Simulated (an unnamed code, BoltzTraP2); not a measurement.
## ZnS: gap and masses at several levels of theory

Aim: how much do the gap and the masses of ZnS depend on the level of theory, and what does each level cost?

Calculated with the unnamed code; DFT PBEsol, scalar-relativistic, plane waves, PAW, in the first sound run; inputs show where later runs differ.

**Measured values to reproduce.**

For ZnS, zincblende (literature value, sample not described, 19 K), “Electronic, vibrational, and thermodynamic properties of ZnS (zincblende and rocksalt structure)” (2009, arxiv:0911.5022) quotes earlier work: band gap (direct gap E0 at Gamma) 3.85 eV [literature value at 19 K; includes electron-phonon renormalization, which the paper puts …].

The database entry behind the starting cell differs from later determinations by our own check (about 0.1 % short), so it need not match the best structure at ambient conditions.

## 1. Starting point

The structure is cubic, space group F-43m (No. 216). The conventional cell has a = 5.404 Å, b = 5.404 Å, c = 5.404 Å, α = 90.00°, β = 90.00°, γ = 90.00°. Zn has 4 S at 2.34 Å nearest. S has 4 Zn at 2.34 Å nearest. Farther neighbours and most contacts between anions are not listed.

As a file:

```cif
data_structure
_symmetry_space_group_name_H-M 'P 1'
_symmetry_Int_Tables_number 1
_cell_length_a 3.8212
_cell_length_b 3.8212
_cell_length_c 3.8212
_cell_angle_alpha 60.000
_cell_angle_beta 60.000
_cell_angle_gamma 60.000
_cell_volume 39.45
loop_
_atom_site_label
_atom_site_type_symbol
_atom_site_fract_x
_atom_site_fract_y
_atom_site_fract_z
_atom_site_occupancy
Zn1 Zn 0.75000 0.75000 0.75000 1
S2 S 0.00000 0.00000 0.00000 1
```

## 2. The cell as tabulated

The cell keeps its given size, so that the results do not carry the functional's error in volume. Symmetry or small forces leave the ions in place.

The input, input.yaml:

```yaml
crystal:
  lattice:
    - [0.0, 2.702, 2.702]
    - [2.702, 0.0, 2.702]
    - [2.702, 2.702, 0.0]
  atoms:
    - { symbol: Zn, position: [0.75, 0.75, 0.75] }
    - { symbol: S, position: [0.0, 0.0, 0.0] }
kpoints:
  mp_grid: { grid: [10, 10, 10] }
hamiltonian:
  xc: pbesol
scf:
  occupations: { method: gaussian, width: 0.02 }
output:
  forces: true
  stress: true
  eigenvalues: true
  populations: true
  write_density: true
  write_potential: true
  elf: true
  volumetric_format: npy
```

Launch:

```console
> dft run input.yaml --threads 4 --pin off --max-ram 9216MiB --backend cpu --events-out ev --progress --plain --runs-dir out
```

Numbers of over 12 decimals in the logs are rounded to 6 here.

Output:

```text
Engine: dft, aarch64-unknown-linux-gnu
Pseudopotentials: kind: paw
Pseudopotential: Zn, paw, valence charge 12, recommended cutoff 420 eV (normal), Zn.paw
Pseudopotential: S, paw, valence charge 6, recommended cutoff 420 eV (normal), S.paw
Functional definition: PBEsol
  exchange = pbesol_x
  correlation = pbesol_c
Crystal: 2 atoms, lattice volume = 39.454 Å³
[...]
k-point 1: bands = [... 5 lower, -0.1895, 4.8720, 5.5876, 5.5876, 8.2896, 11.8636, 12.1317, 12.1317]
  k-point 2: bands = [... 5 lower, -0.1897, 3.5011, 5.3482, 5.3482, 8.9447, 12.0839, 12.4715, 12.4715]
  k-point 46: bands = [... 5 lower, 0.1977, 1.0532, 2.9359, 2.9742, 10.8423, 11.3416, 13.9074, 14.0858]
--- Löwdin populations: 2 sites ---
  site symbol       q [e]
     0     Zn     10.7310
     1      S      7.0645
  spilling = 0.011358 (of n_electrons = 18.000000)
[key lines of the parts left out:]
SCF converged after 6 iterations
Free energy (F): -4167.433970 eV
Fermi energy:    6.672667 eV
P = ⅓ Tr σ = -1.9726 GPa (-19.726 kbar)
```

It took 1.1 s on 4 threads of Arm Neoverse V1, shared host; peak memory 0.33 GiB; 3.8 s of CPU time.

This step gave:

```
free energy                         : -4167.4340 eV
pressure                            : -1.973 GPa
energy per atom                     : -2083.7170 eV
volume per atom                     : 19.73 Å³
VBM k                               : 0, 0, 0
CBM k                               : 0, 0, 0
gap on the ground-state mesh        : 1.972 eV
direct gap on the ground-state mesh : 1.972 eV
```

At this level the gap is 1.97 eV on the k-mesh of the self-consistent run, which can miss the band edges.

## 3. Effective masses

The curvature is taken from levels at small steps around each extremum, in 13 directions and at two step lengths.

input.yaml, the sections that differ from step 2:

```yaml
scf:
  occupations: { method: gaussian, width: 0.01 }
  n_extra_bands: 8
output:
  eigenvalues: true
  eigenstates:
    kpoints:
      - [0.0, 0.0, 0.0]
      - [0.0, 0.003440293, 0.003440293]
      - [0.003440293, 0.0, 0.003440293]
      - [0.003440293, 0.003440293, 0.0]
      - [0.002432655, 0.002432655, 0.004865309]
      - [-0.002432655, 0.002432655, 0.0]
      - [0.002432655, 0.004865309, 0.002432655]
      - [-0.002432655, 0.0, 0.002432655]
      [... 98 more points cut here ...]
checkpoint:
  read: start.run
  write: ck
  compress: false
  write_wavefunctions: false
  write_every: 100000
# crystal, kpoints, hamiltonian: as in step 2
```

Output:

```text
Warning: checkpoint.read: basis.xc_grid differs: saved 2, current 1 (points along each axis for each point of the dense box; where the key is left out runs that use forces, runs that use the stress, dielectric runs by a finite field, finite-displacement phonons, runs of phonons.displacement_patterns under a GGA or a meta-GGA, phonons by method: dfpt, dielectric runs by the response, runs on support functions, runs on [...]
[...]
--- Band table (eV; the first three rows and the last of 47) ---
  k-point 0: bands = [... 5 lower, -0.1883, 5.6863, 5.6863, 5.6863, 7.6587, 11.9603, 11.9603, 11.9603, ... 4 higher]
  k-point 1: bands = [... 5 lower, -0.1897, 4.8720, 5.5875, 5.5875, 8.2895, 11.8635, 12.1317, 12.1317, ... 4 higher]
  k-point 2: bands = [... 5 lower, -0.1898, 3.5011, 5.3481, 5.3481, 8.9447, 12.0838, 12.4715, 12.4715, ... 4 higher]
  k-point 46: bands = [... 5 lower, 0.1976, 1.0531, 2.9359, 2.9742, 10.8423, 11.3416, 13.9074, 14.0858, ... 4 higher]
[key lines of the parts left out:]
SCF converged after 2 iterations
Free energy (F): -4167.434003 eV
Fermi energy:    6.672541 eV
```

Elapsed: 2.1 s, on 4 threads; peak memory 0.32 GiB.

This step gave:

| Property | Result |
| --- | --- |
| gap | 1.972 eV |
| least direct gap at the extrema | 1.972 eV |

Principal masses from central differences at 0.008 and 0.03 1/Å; none where several bands meet, where no mass tensor could be fitted or where the gap at the point is too small for a parabola. Band extrema:

```
      band  point  k1  k2  k3  valleys in the zone  degeneracy  E - E_VBM (eV)  direct gap there (eV)  m1 (m_e)  m2 (m_e)  m3 (m_e)  DOS mass of one valley (m_e)  conductivity mass (m_e)  non-parabolicity (1/eV)
conduction      Γ   0   0   0                    1           1           1.972                  1.972     0.162     0.162     0.162                         0.162                    0.162                        -
   valence      Γ   0   0   0                    1           3               0                  1.972         -         -         -                             -                        -                        -
```

The refined gap is 1.972 eV, within a few meV of the value on the ground-state mesh. The valence top is threefold here, which spin–orbit coupling would split.

## 4. Self-consistent run, LDA

This step: DFT LDA, scalar-relativistic, plane waves, PAW (unnamed code).

input.yaml, the sections that differ from step 3:

```yaml
hamiltonian:
  xc: lda
scf:
  occupations: { method: gaussian, width: 0.01 }
output:
  forces: true
  stress: true
  eigenvalues: true
  populations: true
# crystal, kpoints: as in step 3
# checkpoint: removed
```

Output:

```text
[...]
Crystal: 2 atoms, lattice volume = 39.454 Å³
Basis set: ecut = 420 eV, 749 PW (Γ)
Bands: 13, of which v1, the nominal top of the filled ones, is band 9 counted from 1 (8 counted from 0)
Symmetry: 24 space group operations
[...]
k-points: 47 of 1000 (time reversal used)
[...]
k-point 1: bands = [... 5 lower, -0.4963, 4.6720, 5.4072, 5.4072, 8.0108, 11.6254, 11.8983, 11.8983]
  k-point 2: bands = [... 5 lower, -0.4965, 3.2902, 5.1673, 5.1673, 8.6668, 11.8388, 12.2390, 12.2390]
  k-point 46: bands = [... 5 lower, -0.1029, 0.8297, 2.7544, 2.7809, 10.6255, 11.0823, 13.6621, 13.8502]
--- Löwdin populations: 2 sites ---
  site symbol       q [e]
     0     Zn     10.7433
     1      S      7.0493
  spilling = 0.011523 (of n_electrons = 18.000000)
[key lines of the parts left out:]
SCF converged after 6 iterations
Free energy (F): -4117.404821 eV
Fermi energy:    6.435486 eV
P = ⅓ Tr σ = -4.5526 GPa (-45.526 kbar)
```

Elapsed: 1 s, on 4 threads; peak memory 0.33 GiB.

This step gave:

```yaml
free_energy: -4117.4048 eV
pressure: -4.553 GPa
energy_per_atom: -2058.7024 eV
gap_on_the_ground_state_mesh: 1.858 eV
direct_gap_on_the_ground_state_mesh: 1.858 eV
```

Between step 2 and this run (LDA and smearing width 0.01 eV) the value for the gap on the ground-state mesh moves from 1.97 eV to 1.86 eV.

## 5. Effective masses, LDA

The geometry of step 3 again, with the functional changed.

input.yaml, the sections that differ from step 4:

```yaml
scf:
  occupations: { method: gaussian, width: 0.01 }
  n_extra_bands: 8
output:
  eigenvalues: true
  eigenstates:
    kpoints:
      - [0.0, 0.0, 0.0]
      - [0.0, 0.003440293, 0.003440293]
      - [0.003440293, 0.0, 0.003440293]
      - [0.003440293, 0.003440293, 0.0]
      - [0.002432655, 0.002432655, 0.004865309]
      - [-0.002432655, 0.002432655, 0.0]
      - [0.002432655, 0.004865309, 0.002432655]
      - [-0.002432655, 0.0, 0.002432655]
      [... 98 more points cut here ...]
checkpoint:
  read: start.run
  write: ck
  compress: false
  write_wavefunctions: false
  write_every: 100000
# crystal, kpoints, hamiltonian: as in step 4
```

Total energies of two functionals don't compare.

Output:

```text
[...]
Crystal: 2 atoms, lattice volume = 39.454 Å³
Basis set: ecut = 420 eV, 749 PW (Γ)
Bands: 17, of which v1, the nominal top of the filled ones, is band 9 counted from 1 (8 counted from 0)
Symmetry: 24 space group operations
[...]
k-points: 47 of 1000 (time reversal used)
[...]
--- Band table (eV; the first three rows and the last of 47) ---
  k-point 0: bands = [... 5 lower, -0.4952, 5.5064, 5.5064, 5.5064, 7.3644, 11.7271, 11.7271, 11.7271, ... 4 higher]
  k-point 1: bands = [... 5 lower, -0.4966, 4.6719, 5.4072, 5.4072, 8.0108, 11.6254, 11.8983, 11.8983, ... 4 higher]
  k-point 2: bands = [... 5 lower, -0.4967, 3.2902, 5.1672, 5.1672, 8.6667, 11.8387, 12.2390, 12.2390, ... 4 higher]
  k-point 46: bands = [... 5 lower, -0.1031, 0.8297, 2.7544, 2.7809, 10.6255, 11.0822, 13.6621, 13.8501, ... 4 higher]
[key lines of the parts left out:]
SCF converged after 2 iterations
Free energy (F): -4117.404821 eV
Fermi energy:    6.435424 eV
```

Wall time 2.1 s (4 threads); peak memory 0.32 GiB.

This step gave:

- gap: 1.858 eV
- least direct gap at the extrema: 1.858 eV

Principal masses from central differences at 0.008 and 0.03 1/Å; none where several bands meet, where no mass tensor could be fitted or where the gap at the point is too small for a parabola. Band extrema:

```
      band  point  k1  k2  k3  valleys in the zone  degeneracy  E - E_VBM (eV)  direct gap there (eV)  m1 (m_e)  m2 (m_e)  m3 (m_e)  DOS mass of one valley (m_e)  conductivity mass (m_e)  non-parabolicity (1/eV)
conduction      Γ   0   0   0                    1           1           1.858                  1.858     0.154     0.154     0.154                         0.154                    0.154                        -
   valence      Γ   0   0   0                    1           3               0                  1.858         -         -         -                             -                        -                        -
```

The gap goes from 1.97 eV at the first level to 1.86 eV.

## 6. Self-consistent run, PBE

This step: DFT PBE, scalar-relativistic, plane waves, PAW (unnamed code).

input.yaml, the sections that differ from step 5:

```yaml
hamiltonian:
  xc: pbe
scf:
  occupations: { method: gaussian, width: 0.01 }
output:
  forces: true
  stress: true
  eigenvalues: true
  populations: true
  write_density: true
  write_potential: true
  elf: true
  volumetric_format: npy
# crystal, kpoints: as in step 5
# checkpoint: removed
```

Output:

```text
[...]
Crystal: 2 atoms, lattice volume = 39.454 Å³
Basis set: ecut = 420 eV, 749 PW (Γ), exchange–correlation on 54×54×54 points (8 copies of the dense FFT grid, shifted against one another)
Bands: 13, of which v1, the nominal top of the filled ones, is band 9 counted from 1 (8 counted from 0)
Symmetry: 24 space group operations
[...]
k-points: 47 of 1000 (time reversal used)
[...]
k-point 1: bands = [... 5 lower, -0.0490, 4.9970, 5.6894, 5.6894, 8.5066, 12.0687, 12.3259, 12.3259]
  k-point 2: bands = [... 5 lower, -0.0490, 3.6411, 5.4533, 5.4533, 9.1581, 12.3021, 12.6639, 12.6639]
  k-point 46: bands = [... 5 lower, 0.3344, 1.2023, 3.0855, 3.1184, 11.0847, 11.5061, 14.1293, 14.3273]
--- Löwdin populations: 2 sites ---
  site symbol       q [e]
     0     Zn     10.7218
     1      S      7.0821
  spilling = 0.010896 (of n_electrons = 18.000000)
[key lines of the parts left out:]
SCF converged after 6 iterations
Free energy (F): -4222.730157 eV
Fermi energy:    6.841379 eV
P = ⅓ Tr σ = 1.5978 GPa (15.978 kbar)
```

Wall time 1.1 s (4 threads); peak memory 0.33 GiB.

This step gave:

```yaml
free_energy: -4222.7302 eV
pressure: 1.598 GPa
energy_per_atom: -2111.3651 eV
gap_on_the_ground_state_mesh: 2.109 eV
direct_gap_on_the_ground_state_mesh: 2.109 eV
```

Against step 2 (now PBE and smearing width 0.01 eV), the gap on the ground-state mesh goes from 1.97 to 2.11 eV.

## 7. Effective masses, PBE

Against step 5, at the same geometry, the functional changes.

input.yaml, the sections that differ from step 6:

```yaml
scf:
  occupations: { method: gaussian, width: 0.01 }
  n_extra_bands: 8
output:
  eigenvalues: true
  eigenstates:
    kpoints:
      - [0.0, 0.0, 0.0]
      - [0.0, 0.003440293, 0.003440293]
      - [0.003440293, 0.0, 0.003440293]
      - [0.003440293, 0.003440293, 0.0]
      - [0.002432655, 0.002432655, 0.004865309]
      - [-0.002432655, 0.002432655, 0.0]
      - [0.002432655, 0.004865309, 0.002432655]
      - [-0.002432655, 0.0, 0.002432655]
      [... 98 more points cut here ...]
checkpoint:
  read: start.run
  write: ck
  compress: false
  write_wavefunctions: false
  write_every: 100000
# crystal, kpoints, hamiltonian: as in step 6
```

Output:

```text
[...]
Crystal: 2 atoms, lattice volume = 39.454 Å³
Basis set: ecut = 420 eV, 749 PW (Γ)
Bands: 17, of which v1, the nominal top of the filled ones, is band 9 counted from 1 (8 counted from 0)
Symmetry: 24 space group operations
[...]
k-points: 47 of 1000 (time reversal used)
[...]
--- Band table (eV; the first three rows and the last of 47) ---
  k-point 0: bands = [... 5 lower, -0.0477, 5.7866, 5.7866, 5.7866, 7.8960, 12.1562, 12.1562, 12.1562, ... 4 higher]
  k-point 1: bands = [... 5 lower, -0.0490, 4.9970, 5.6894, 5.6894, 8.5065, 12.0686, 12.3259, 12.3259, ... 4 higher]
  k-point 2: bands = [... 5 lower, -0.0490, 3.6411, 5.4532, 5.4532, 9.1580, 12.3021, 12.6638, 12.6638, ... 4 higher]
  k-point 46: bands = [... 5 lower, 0.3344, 1.2022, 3.0855, 3.1184, 11.0846, 11.5061, 14.1293, 14.3273, ... 4 higher]
[key lines of the parts left out:]
SCF converged after 2 iterations
Free energy (F): -4222.730184 eV
Fermi energy:    6.841350 eV
```

It took 2.1 s on 4 threads; peak memory 0.32 GiB; 7.5 s of CPU time.

Numbers from this step:

```
gap                             : 2.109 eV
least direct gap at the extrema : 2.109 eV
```

Principal masses from central differences at 0.008 and 0.03 1/Å; none where several bands meet, where no mass tensor could be fitted or where the gap at the point is too small for a parabola. Band extrema:

```
      band  point  k1  k2  k3  valleys in the zone  degeneracy  E - E_VBM (eV)  direct gap there (eV)  m1 (m_e)  m2 (m_e)  m3 (m_e)  DOS mass of one valley (m_e)  conductivity mass (m_e)  non-parabolicity (1/eV)
conduction      Γ   0   0   0                    1           1           2.109                  2.109     0.171     0.171     0.171                         0.171                    0.171                        -
   valence      Γ   0   0   0                    1           3               0                  2.109         -         -         -                             -                        -                        -
```

The gap goes from 1.97 eV at the first level to 2.11 eV.

## 8. Self-consistent run, r2SCAN

The same cell under r2SCAN, with the cutoff that its files recommend.

This step: DFT r2SCAN, scalar-relativistic, plane waves, PAW (unnamed code).

input.yaml, the sections that differ from step 7:

```yaml
hamiltonian:
  xc: r2scan
scf:
  occupations: { method: gaussian, width: 0.01 }
output:
  forces: true
  stress: true
  eigenvalues: true
  populations: true
# crystal, kpoints: as in step 7
# checkpoint: removed
```

Output:

```text
[...]
Crystal: 2 atoms, lattice volume = 39.454 Å³
Basis set: ecut = 500 eV, 965 PW (Γ), exchange–correlation on 120×120×120 points (64 copies of the dense FFT grid, shifted against one another)
Bands: 13, of which v1, the nominal top of the filled ones, is band 9 counted from 1 (8 counted from 0)
Symmetry: 24 space group operations
[...]
k-point 1: bands = [... 5 lower, -0.4512, 4.7481, 5.4096, 5.4096, 8.7551, 12.2864, 12.5564, 12.5564]
  k-point 2: bands = [... 5 lower, -0.4511, 3.3665, 5.1683, 5.1683, 9.4122, 12.5270, 12.9014, 12.9014]
  k-point 46: bands = [... 5 lower, -0.0661, 0.8742, 2.7468, 2.7659, 11.1584, 11.7454, 14.4508, 14.5613]
--- Löwdin populations: 2 sites ---
  site symbol       q [e]
     0     Zn     10.6942
     1      S      7.1166
  spilling = 0.010514 (of n_electrons = 18.000000)
[key lines of the parts left out:]
SCF converged after 6 iterations
Free energy (F): -4233.449798 eV
Fermi energy:    6.841137 eV
P = ⅓ Tr σ = -0.6403 GPa (-6.403 kbar)
```

Elapsed: 2 s, on 4 threads; peak memory 0.45 GiB.

This step gave:

* free energy: -4233.4498 eV
* pressure: -0.6403 GPa
* energy per atom: -2116.7249 eV
* gap on the ground-state mesh: 2.665 eV
* direct gap on the ground-state mesh: 2.665 eV

Against step 4 (now r2SCAN and cutoff 500 eV), the gap on the ground-state mesh goes from 1.86 to 2.66 eV and the pressure goes from -4.55 GPa to -0.640 GPa. The first move goes the expected way: in the generalised Kohn-Sham scheme the meta-GGA's τ-dependent potential widens gaps.

(Continued in part 2 of 2.)

[Launcher and loader lines and one remark on files are left out of these logs.]

[Logs are printed without paths, hosts, clocks, repeated set-up lines and the standing remarks that a program may print on its own settings, such as how far it seeks lower states.]

[Hosts, paths, dates, database ids (printed as entryN), source tags and the programs' standing remarks are cut or masked in the printed files.]
